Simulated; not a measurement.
# Phonon-limited resistivity of MoP (P-6m2), part 3 of 4

Question: is the lattice of MoP (P-6m2) stable, and if so, what are its coupling constant and resistivity?

DFT PBE, scalar-relativistic, plane waves, PAW.

So far, coupling constant λ: step 5 (coupling and resistivity: q 2×2×2, k 6×6×6, scattering …) 0.263. Also resistivity at 300 K (μΩ cm): step 5 12.2. The relaxed cell has a = 3.241, c = 3.194 Å (conventional setting).

## (6) Resistivity: q 3×3×2, k 9×9×8, scattering 12×12×12

The next rung changes the q mesh, which sets the reach of the force constants and couplings; the k mesh of the density and its response; the scattering mesh, which samples the Fermi surface.

input.yaml reads:

```yaml
crystal:
  lattice:
    - [3.2411872066, 0.0, 0.0]
    - [-1.6205936033, 2.8069504594, 0.0]
    - [0.0, 0.0, 3.1941829959]
  atoms:
    - { symbol: Mo, position: [0.0, 0.0, 0.0] }
    - { symbol: P, position: [0.3333333333, 0.6666666667, 0.5] }
kpoints:
  mp_grid: { grid: [9, 9, 8] }
hamiltonian:
  xc: pbe
scf:
  occupations: { method: methfessel_paxton, width: 0.2 }
output:
  eigenvalues: true
phonons:
  method: dfpt
  qmesh: [3, 3, 2]
  temperatures: { t_max: 1000, t_step: 50 }
  qpath:
    path:
      - [[0.0, 0.0, 0.0], [0.5, 0.0, 0.0], [0.33333333, 0.33333333, 0.0], [0.0, 0.0, 0.0], [0.0, 0.0, 0.5], [0.5, 0.0, 0.5], [0.33333333, 0.33333333, 0.5], [0.0, 0.0, 0.5]]
      - [[0.5, 0.0, 0.5], [0.5, 0.0, 0.0]]
      - [[0.33333333, 0.33333333, 0.5], [0.33333333, 0.33333333, 0.0]]
    npoints: 10
  electrical_resistivity:
    mesh: [12, 12, 12]
    temperatures: [20.0, 50.0, 80.0, 100.0, 150.0, 200.0, 273.0, 300.0, 400.0, 500.0, 600.0, 800.0]
  superconductivity: { mesh: [12, 12, 12] }
```

Started as:

```bash
dft run input.yaml --threads 4 --pin off --max-ram 10240MiB --backend cpu --events-out ev --progress --plain --runs-dir out
```

Numbers of over 12 decimals in the logs are rounded to 6 here.

Output:

```text
[...]
Crystal: 2 atoms, lattice volume = 29.060 Å³
Basis set: ecut = 420 eV, 575 PW (Γ), exchange–correlation on 48×48×48 points (8 copies of the dense FFT grid, shifted against one another)
Bands: 14, of which v1, the nominal top of the filled ones, is band 10 counted from 1 (9 counted from 0)
Symmetry: 12 space group operations
k-points: 60 of 648 (time reversal used)
[...]
gaps at the Fermi level over the full bandwidth under μ* = 0.1, 0.036 K: 0.001 to 0.034 meV
  not converged in the mesh (λ): between neighbouring meshes, the two finest first, λ moves by 12.06 % and 40.84 % and the anisotropic transition temperature over the full bandwidth at μ* = 0.13 by nothing (neither mesh has one) and (not known); converged means that the two finest part by at most 2.00 % and 5.00 %
  vibrations of 18 cells: unjudged by the run; compare a larger repeat
[...]
[key lines of the parts left out:]
SCF converged after 8 iterations
Free energy (F): -5713.065322 eV
Fermi energy:    17.017796 eV
```

Wall time 60 s (4 threads of Arm Neoverse V2, shared host); peak memory 0.57 GiB.

This step gave:

- zero point energy: 0.1038 eV/cell
- highest frequency, solved or plainly interpolated: 433.5 cm⁻¹
- Debye temperature (second moment): 552 K
- resistivity at 300 K: 11.87 μΩ cm, mean of the axes
- coupling constant λ: 0.2714
- density of states at the Fermi level: 0.3987 states/eV a spin and cell
- log mean phonon energy ħω_log: 27.43 meV
- transport coupling constant λ_tr: 0.3147, 0.3147, 0.3315 (xx, yy, zz)
- Drude plasma energy: 4.985, 4.985, 6.049 eV (xx, yy, zz)
- resistivity times mean free path: 13.05, 13.05, 8.986 × 10⁻¹⁶ Ω m² (xx, yy, zz)
- second-moment phonon energy ħω₂: 32.29 meV
- coupling λ by branch: 0.0924, 0.0542, 0.0396, 0.0281, 0.0233, 0.0339 (branches by rank of frequency)

Some states were left unconverged by the eigensolver. By its own test the run is not converged in the mesh. λ = 0.271 and 11.9 μΩ cm at 300 K, against 0.263 and 12.2 in the run with q 2×2×2, k 6×6×6, scattering 12×12×8 (+3.2 % and -2.9 %). The run's own test puts 65 % between its two finest meshes on the component of the resistivity at 300 K that moves most, more than that change. By the run's own test λ moves by 12 % between its two finest scattering meshes.

## (7) Coupling and resistivity: q 3×3×3, k 9×9×9, scattering 18×18×12

The next rung changes the q mesh, which sets the reach of the force constants and couplings; the k mesh of the density and its response; the scattering mesh, which samples the Fermi surface; the phonon self-energy between the q points, now taken in.

input.yaml, the sections that differ from step 6:

```yaml
kpoints:
  mp_grid: { grid: [9, 9, 9] }
phonons:
  method: dfpt
  qmesh: [3, 3, 3]
  temperatures: { t_max: 1000, t_step: 50 }
  qpath:
    path:
      - [[0.0, 0.0, 0.0], [0.5, 0.0, 0.0], [0.33333333, 0.33333333, 0.0], [0.0, 0.0, 0.0], [0.0, 0.0, 0.5], [0.5, 0.0, 0.5], [0.33333333, 0.33333333, 0.5], [0.0, 0.0, 0.5]]
      - [[0.5, 0.0, 0.5], [0.5, 0.0, 0.0]]
      - [[0.33333333, 0.33333333, 0.5], [0.33333333, 0.33333333, 0.0]]
    npoints: 10
  electrical_resistivity:
    mesh: [18, 18, 12]
    temperatures: [20.0, 50.0, 80.0, 100.0, 150.0, 200.0, 273.0, 300.0, 400.0, 500.0, 600.0, 800.0]
  superconductivity: { mesh: [18, 18, 12] }
# crystal, hamiltonian, scf, output: as in step 6
```

Output:

```text
[...]
Crystal: 2 atoms, lattice volume = 29.060 Å³
Basis set: ecut = 420 eV, 575 PW (Γ), exchange–correlation on 48×48×48 points (8 copies of the dense FFT grid, shifted against one another)
Bands: 14, of which v1, the nominal top of the filled ones, is band 10 counted from 1 (9 counted from 0)
Symmetry: 12 space group operations
k-points: 60 of 729 (time reversal used)
[...]
0.14      0.001         0.001    none_found    none_found    none_found    none_found     none_found
      0.16      0.000         0.000    none_found    none_found    none_found    none_found     none_found
      0.20      0.000         0.000    none_found    none_found    none_found    none_found     none_found
  none_found: no transition down to 0.1 K
[...]
vibrations of 27 cells: unjudged by the run; compare a larger repeat
[...]
[key lines of the parts left out:]
SCF converged after 8 iterations
Free energy (F): -5713.063307 eV
Fermi energy:    17.001061 eV
```

Wall time 2.8 min (4 threads); peak memory 2.3 GiB; 11 min of CPU time.

Numbers from this step:

```
zero point energy                                 : 0.1043 eV/cell
highest frequency, solved or plainly interpolated : 433.9 cm⁻¹
Debye temperature (second moment)                 : 554 K
resistivity at 300 K                              : 11.4 μΩ cm, mean of the axes
coupling constant λ                               : 0.2678
density of states at the Fermi level              : 0.4037 states/eV a spin and cell
log mean phonon energy ħω_log                     : 27.99 meV
transport coupling constant λ_tr                  : 0.3087, 0.3087, 0.3364 (xx, yy, zz)
Drude plasma energy                               : 5.056, 5.056, 6.03 eV (xx, yy, zz)
resistivity times mean free path                  : 12.73, 12.73, 9.091 × 10⁻¹⁶ Ω m² (xx, yy, zz)
second-moment phonon energy ħω₂                   : 32.83 meV
coupling λ by branch                              : 0.0891, 0.0564, 0.0353, 0.0266, 0.0225, 0.0378 (branches by rank of frequency)
```

By its own test the run is not converged in the mesh. λ = 0.268 and 11.4 μΩ cm at 300 K, against 0.271 and 11.9 in the run with q 3×3×2, k 9×9×8, scattering 12×12×12 (-1.3 % and -4.0 %). The run's own test puts 65 % between its two finest meshes on the component of the resistivity at 300 K that moves most, more than that change. By the run's own test λ moves by 13 % between its two finest scattering meshes.

## (8) The ladder

Times are for 4 threads of Arm Neoverse V2, shared host. The series side by side:

```
no.                                    run  resistivity at 300 K (μΩ cm, mean of the axes)  coupling constant λ  log mean phonon energy ħω_log (meV)     time  memory (GiB)
  1   q 2×2×2, k 6×6×6, scattering 12×12×8                                           12.23               0.2629                                26.68     23 s          0.50
  2  q 3×3×2, k 9×9×8, scattering 12×12×12                                           11.87               0.2714                                27.43     60 s          0.57
  3  q 3×3×3, k 9×9×9, scattering 18×18×12                                            11.4               0.2678                                27.99  2.8 min           2.3
```

The runs together, line α²F. The Eliashberg function α²F, α²F by phonon energy; read off at these points:

```
phonon energy (meV)  q 2×2×2, k 6×6×6, scattering 12×12×8  q 3×3×2, k 9×9×8, scattering 12×12×12  q 3×3×3, k 9×9×9, scattering 18×18×12
                2.0                                     0                                      0                                      0
                4.0                                3.1e-4                                 1.1e-4                                 2.0e-4
                6.0                               0.00118                                 7.8e-4                                 7.6e-4
                8.0                               0.00278                                0.00187                                0.00161
               10.0                               0.00565                                0.00410                                0.00374
               12.0                                0.0108                                0.00824                                0.00791
               14.0                                0.0208                                 0.0167                                 0.0153
               16.0                                0.0427                                 0.0414                                 0.0363
               18.0                                0.0654                                 0.0746                                 0.0625
               20.0                                 0.122                                  0.167                                  0.125
               21.5                                 0.382                                  0.246                                  0.332
               22.0                                 0.183                                  0.222                                  0.243
               24.0                                 0.209                                  0.207                                  0.175
               26.0                                 0.139                                  0.151                                  0.105
               27.3                                 0.226                                  0.129                                  0.174
               28.0                                0.0611                                  0.133                                  0.133
               30.0                                0.0287                                 0.0608                                 0.0621
               32.0                               0.00362                                0.00401                                 0.0221
               34.0                                     0                                0.00107                                      0
               36.0                                     0                                      0                                      0
               38.0                               0.00165                                0.00276                                0.00257
               40.0                                0.0112                                 0.0171                                 0.0190
               42.0                                0.0365                                  0.101                                 0.0730
               44.0                                 0.137                                  0.197                                  0.170
               44.8                                 0.217                                  0.196                                  0.159
               45.6                                 0.134                                  0.333                                  0.220
               46.0                                 0.126                                  0.220                                  0.292
               46.5                                 0.252                                  0.150                                  0.292
               46.9                                 0.272                                  0.117                                  0.150
               48.0                                 0.102                                  0.102                                  0.103
               50.0                                 0.406                                  0.246                                  0.259
               52.0                                0.0872                                  0.183                                  0.172
```

(Part 3 of 4 ends here.)

[Logs are printed without paths, hosts, clocks, repeated set-up lines and the standing remarks that a program may print on its own settings, such as how far it seeks lower states.]

[Hosts, paths, dates, database ids (printed as entryN), source tags and the programs' standing remarks are cut or masked in the printed files.]
